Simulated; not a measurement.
# I_Se in CdSe (P6_3mc), charge −1, part 2 of 2

One charge state (−1) of a substitutional impurity in CdSe (P6_3mc), run in a cell of 72 host atoms with 1 Se taken out and 1 I put in.

Plane-wave PAW DFT, r2SCAN; relaxation and single points of a defect supercell at fixed charge in a uniform background.

So far: Set-up; Relaxation, r2SCAN.

### 3. Single point

Level of this step: plane-wave PAW DFT, r2SCAN; single point of a charged defect supercell on the structure relaxed with r2SCAN; PAW set soft_1.

Defect states can disperse in a cell of this size, so the energy is taken again at a 2×2×2 shifted mesh, on the relaxed structure. This run also reports how far each state near the gap is spread, and the spin density at the nuclei.

The sampling is now a 2×2×2 shifted mesh.

qm1_M2.point/input.yaml

```yaml
crystal:
  checkpoint: "../qm1_M2.relax.run"
  host: checkpoint
total_charge: -1
basis:
  ecutwfc: 500
  xc_grid: 2
hamiltonian:
  xc: r2scan
  pseudopotentials: { kind: paw, paw: { folder: soft_1 } }
kpoints:
  mp_grid: { grid: [2, 2, 2], shift: [0.5, 0.5, 0.5] }
magnetization:
  spin_polarized: true
  initial_magnetization: 2
  spin_locking: { lock_magnetization: hard }
scf:
  occupations: { method: fermi_dirac, width: 0.01 }
  max_iter: 100
output:
  forces: true
  eigenvalues: true
  charged_corrections:
    epsilon: [8.02, 8.02, 8.09]
    static_epsilon: [11.43, 11.43, 12.09]
    defect_position: [0.555556, 0.444444, 0.437971]
  eigenstates: { localisation: true }
  populations: true
  efg: {}
checkpoint:
  read: "../qm1_M2.relax.run"
  write: "../qm1_M2.point.run"
  compress: false
  write_wavefunctions: false
  write_every: 100000
```

The run is started by

```sh
dft run input.yaml --threads 6 --pin off --max-ram 37683MiB --backend cuda --events-out ev --progress --plain --runs-dir out
```

Numbers of over 12 decimals in the logs are rounded to 6 here.

Output:

```text
[...]
crystal.checkpoint: the structure is that of <dir>, a `relax` run, at its step 6: its result, under r2scan at a charge of -1 e; 72 atoms read, 0 with a starting moment; crystal.structure_sha256 for this input is
Cd, I: output.efg is read without spin–orbit coupling, which moves field gradients at and beside such atoms by some per cent and up to a factor of two; PAW files take it under magnetization.noncollinear and magnetization.spin_orbit
[...]
concurrent solve slots: 4 of 6 are kept, ahead of what memory takes: no pass of the eigensolver takes more rounds on 4
[...]
GPU FFT provider: cuFFT
GPU libraries: cuBLAS 13.8.2, cuFFT 12.4.0, cuSOLVER 12.3.4
Crystal: 72 atoms, lattice volume = 2079.577 Å³
Basis set: ecut = 500 eV, 52785 PW (Γ), exchange–correlation on 192×192×216 points (8 copies of the dense FFT grid, shifted against one another)
Bands: 780, of which v1, the nominal top of the filled ones, is band 649 counted from 1 (648 counted from 0)
Symmetry: 1 space group operations
[...]
k-points: 4 of 8 (time reversal used)
[...]
Stability of the state it starts from, as read at its close in the collinear treatment: not read, because the mixer in use, unlike msr1, does not test its closes by its own steps (another_mixer); its run was given moments
Starting moments: Σ|m| = 2 μB on 72 of 72 sites; this step starts from the density that it was given
[...]
GPU buffer pool allocated for 995328 grid points (all kernels)
[...]
SCF iter  11: F=-496963.871728 eV  HF=-496963.871728 eV  |F-HF|=5.98e-8  |Δ(HF+E_count)|=   2.02e-7  Δρ=6.36e-7 (↑6.36e-7 ↓6.25e-7)  dr2=2.83e-8  dr2_τ=1.71e-10  dr2_m=6.76e-10  M=2.000 μB ∫|m|=2.082 μB  ethr=7.49e-12  ⟨swp⟩=4.0  Hψ=18733  notcnv=0
SCF 1 converged in 11 iterations: F = -496963.871728 eV  dr2 = 2.83e-8
[...]
this state was not tested for a lower state beside it, because the mixer in use, unlike msr1, does not test its closes by its own steps (another_mixer; see scf.mixing.algorithm and scf.lower_state_search)
SCF converged after 11 iterations
Magnetization: 2.0000 μB (650.0000 up, 648.0000 down)
Absolute magnetization: 2.0649 μB (∫|ρ↑−ρ↓|, with the PAW one-centre terms)
[...]
Per-site moments (μB) at R_I (Å): [(0.00704668, 1.091247), (0.012856, 1.089167), (0.017387, 1.087494), [... 69 left out ...]
Free energy (F): -496963.871728 eV
[...]
Internal energy: -496963.869323 eV  (E = F + TS)
E sigma→0 (E₀):  -496963.870526 eV
Entropy (-TS):   -0.002405 eV (-0.033 meV/atom)
Fermi energy:    9.028678 (↑ 9.533783, ↓ 7.583898) eV
[...]
--- Forces (eV/Å), atoms counted from 1 ---
  atom   1  Cd     0.00502602    -0.00337996     0.01792260
  atom   2  Cd    -0.01236574     0.02728069    -0.03440067
  [... 25 atoms left out ...]
  atom  28  Se    -0.07541489     0.02054755     0.03704171
  atom  29  Cd     0.03328995     0.01049164    -0.01735429
  [... 4 atoms left out ...]
  atom  34  Cd    -0.03953668     0.00713679    -0.00876425
  atom  35  Se     0.03761424    -0.01725648    -0.02590556
  atom  36  I      0.00216211    -0.00141883     0.02457111
  atom  37  Cd     0.01541610    -0.00921988    -0.00126338
  [... 1 atom left out ...]
  atom  39  Se     0.04135639    -0.03312012     0.02134029
  [... 20 atoms left out ...]
  atom  60  Se    -0.03192157     0.02651250    -0.00645462
  atom  61  Cd     0.01722560    -0.02192371     0.00273666
  [... 6 atoms left out ...]
  atom  68  Se     0.01958567     0.01047771     0.00252184
  [... 4 atoms left out ...]
  max |Σ_I F_I| component: 4.53e-4 eV/Å
--- PAW observables at the nuclei: V_zz in 10²¹ V/m², potentials from the cell's mean, atoms counted from 1 ---
  [... 54 lines on atoms farther from the defect left out ...]
  atom  28  Se V_zz =    +3.445096   η = 0.3305   by run symmetry: allowed
            electrostatic potential = -4710.007348 V   contact ρ = 269617.819835 e/Å³   contact ρ_s (e/Å³): all electrons +2.787563, valence +2.698264
  atom  29  Cd V_zz =   +15.039691   η = 0.0421   by run symmetry: allowed
[...]
atom  34  Cd V_zz =   +15.354206   η = 0.0621   by run symmetry: allowed
[...]
atom  35  Se V_zz =    +2.879793   η = 0.6070   by run symmetry: allowed
[...]
atom  36  I  V_zz =    -1.191648   η = 0.9651   by run symmetry: allowed
[...]
atom  37  Cd V_zz =   +14.671908   η = 0.0470   by run symmetry: allowed
[...]
atom  39  Se V_zz =    +3.567131   η = 0.3267   by run symmetry: allowed
[...]
atom  60  Se V_zz =    +3.030640   η = 0.2884   by run symmetry: allowed
[...]
atom  61  Cd V_zz =   +14.413695   η = 0.0346   by run symmetry: allowed
[...]
atom  68  Se V_zz =    +3.189969   η = 0.4157   by run symmetry: allowed
[...]
F Makov-Payne    = n/a  (the rows are of the electrons' constant alone; dft place-levels tells what screens the charge)
[...]
--- Band table (eV; the first three rows and the last of 8) ---
[...]
[... further k-points left out ...]
--- Löwdin populations: 72 sites ---
  site symbol       q [e]    m [muB]
     0     Cd     18.7539     0.0226
     1     Cd     18.7679     0.0406
  [... 25 atoms left out ...]
    27     Se     17.0916     0.0230
    28     Cd     18.8183     0.0615
  [... 4 atoms left out ...]
    33     Cd     18.7997     0.0448
    34     Se     17.0943     0.0197
    35      I     17.5735     0.0143
    36     Cd     18.7869     0.0316
  [... 1 atom left out ...]
    38     Se     17.0943     0.0204
  [... 20 atoms left out ...]
    59     Se     17.0929     0.0218
    60     Cd     18.8084     0.0537
  [... 6 atoms left out ...]
    67     Se     17.0923     0.0232
  [... 4 atoms left out ...]
  spilling = 0.004950 (of n_electrons = 1298.000000)
```

It took 63 s on 1 × NVIDIA H100 80GB HBM3 with 6 threads of AMD EPYC 7R13 (Zen 3), shared host; peak memory 8.8 GiB; 5 min of CPU time.

The column dr2 measures how far the density is from self-consistency, as an energy; F and HF (Harris–Foulkes) agree once it is small.

Under r2SCAN at a 2×2×2 shifted mesh the largest force component on this structure is 0.08 eV/Å.

States next to the filling edge at the first k-point, on the run's own zero (eigenstates.tsv). The participation number counts the atoms that a state is spread over, of 72; bands count from 0.

```csv
spin,band,energy (eV),occupation,participation,largest share on,share
down,642,6.251,1.00,46.5,Se72,0.04
down,643,6.285,1.00,43.4,Se32,0.05
down,644,6.301,1.00,47.7,Se16,0.04
down,645,6.311,1.00,43.6,Se32,0.04
down,646,6.454,1.00,48.4,Se20,0.03
down,647,6.503,1.00,47.8,Se24,0.03
down,648,9.021,0.00,71.4,Cd38,0.02
down,649,9.566,0.00,53.9,Cd29,0.05
down,650,9.602,0.00,59.5,Cd37,0.03
down,651,9.858,0.00,64.9,Cd34,0.03
down,652,9.979,0.00,61.7,Cd29,0.03
up,644,6.282,1.00,47.9,Se16,0.04
up,645,6.292,1.00,43.8,Se32,0.04
up,646,6.434,1.00,48.4,Se20,0.03
up,647,6.484,1.00,47.7,Se24,0.03
up,648,8.971,1.00,71.2,Cd38,0.02
up,649,9.503,0.96,52.3,Cd29,0.05
up,650,9.562,0.06,59.6,Cd37,0.03
up,651,9.806,0.00,63.4,Cd34,0.04
up,652,9.933,0.00,61.1,Cd29,0.03
up,653,9.963,0.00,56.2,Cd61,0.05
up,654,10.074,0.00,54.9,Cd34,0.06
```

Valence electrons by atom (Löwdin), nearest atoms first, with the excess over far atoms of the same element, which can also hold differences between inequivalent host sites (the log counts sites from 0):

```csv
atom,distance from the centre (Å),electrons,excess
I36,0.03,17.574,-
Cd61,2.99,18.808,0.047
Cd37,3.01,18.787,0.025
Cd29,3.05,18.818,0.057
Cd34,3.05,18.800,0.038
Se68,4.35,17.092,-0.007
Se60,4.36,17.093,-0.006
Se28,4.37,17.092,-0.008
```

The atoms' spheres hold 1.01 of the 2 μB, none over 0.03 μB.

Contact couplings A = (2/3) μ0 ge μB gN μN ρs / (2S h), for each element's most abundant magnetic isotope:

```csv
atom,isotope,distance from the centre (Å),contact spin density (e/Å³),A (MHz)
Cd38,111Cd,4.47,6.15,-433.7
Cd29,111Cd,3.05,5.66,-398.9
Cd61,111Cd,2.99,4.92,-347.0
Cd34,111Cd,3.05,4.08,-287.5
Cd66,111Cd,5.11,3.73,-263.2
Cd2,111Cd,5.14,3.72,-262.5
Cd58,111Cd,5.13,3.45,-243.7
Cd26,111Cd,5.14,3.37,-237.5
Cd21,111Cd,6.67,3.28,-231.4
Se31,77Se,4.40,3.50,222.1
```

From the caveats of place-levels on the r2SCAN run of this state at a 2×2×2 shifted mesh, each cut to its opening words:

- charge −1 (2 μB): it parts from the run at its places by a charge that spreads by about 4.6 Å along one vector (2 Å or more is wide), by its potential at epsilon [8.02, 8.02, [...]
- charge −1 (2 μB): its displacements don't fall off away from the defect: farther atoms stand 0.019 Å off the host's places
- charge −1 (2 μB): its moments are held at its close (magnetization.spin_locking), by a field of 0.493 eV a Bohr magneton, and its energy and levels are of the state that this [...]
- charge −1 (2 μB): flagged: stability check not made

### 4. Summary of results

```json
{"charge": "−1", "total moment": "2.00 μB, locked in the input", "energy over the lowest state of this charge, uncorrected": "0.73 eV", "energy gained in the first finished relaxation of this state as set up": "1.84 eV, from the randomly displaced start", "largest displacement from the ideal sites": "0.39 Å", "neighbours of I36": "Cd 3.01, Cd 3.02, Cd 3.04, Cd 3.04, Se 4.35, Se 4.36, Se 4.36, Se 4.36, Se 4.37, Se 4.37, Se 4.38, Se 4.38, Se 4.39, Se 4.39 Å", "move of I36 off its site": "0.03 Å", "states at the filling edge": "filled in part"}
```

At charge −1 the cell relaxes by 1.84 eV from its start (a figure that depends in part on that start) in its first finished relaxation; after the last one (r2SCAN) atoms stand up to 0.39 Å from the ideal sites. place-levels (r2SCAN) holds charge −1 at 0 μB (lowest) and 2 μB (0.74 eV over the lowest), and puts (0/−1) at 1.11 eV (with band filling) (no change of the lowest state) above the valence top, with a gap of 1.10 eV. Another run of this charge, with another spin or start, lies 0.73 eV lower under r2SCAN at a 2×2×2 shifted mesh, so this is not the ground state. The energy fell by 1.844 eV from the randomly displaced start; against the sites as typed, Cd34 ends farthest off, by 0.39 Å, once the mean shift is taken out. Under r2SCAN at a 2×2×2 shifted mesh, some levels at the filling edge are filled in part, under a smearing of 0.01 eV. Under r2SCAN the spin or a carrier reads as spread out; as far as it is, those hyperfine couplings shrink as the cell grows and aren't those of a centre alone. Keep in mind: r2SCAN makes the gap too small and tends to spread out bound carriers; spin–orbit coupling, which can matter with heavy atoms, is left out.

[Logs are printed without paths, hosts, clocks, repeated set-up lines and the standing remarks that a program may print on its own settings, such as how far it seeks lower states.]

[Hosts, paths, dates, database ids (printed as entryN), source tags and the programs' standing remarks are cut or masked in the printed files.]

[A defect's name tells the site on which it was built; relaxed atoms can leave that site.]

[For some hosts the program warned that the k-mesh of the response run may be too coarse for force constants and the static dielectric constant; such warnings are not shown here.]
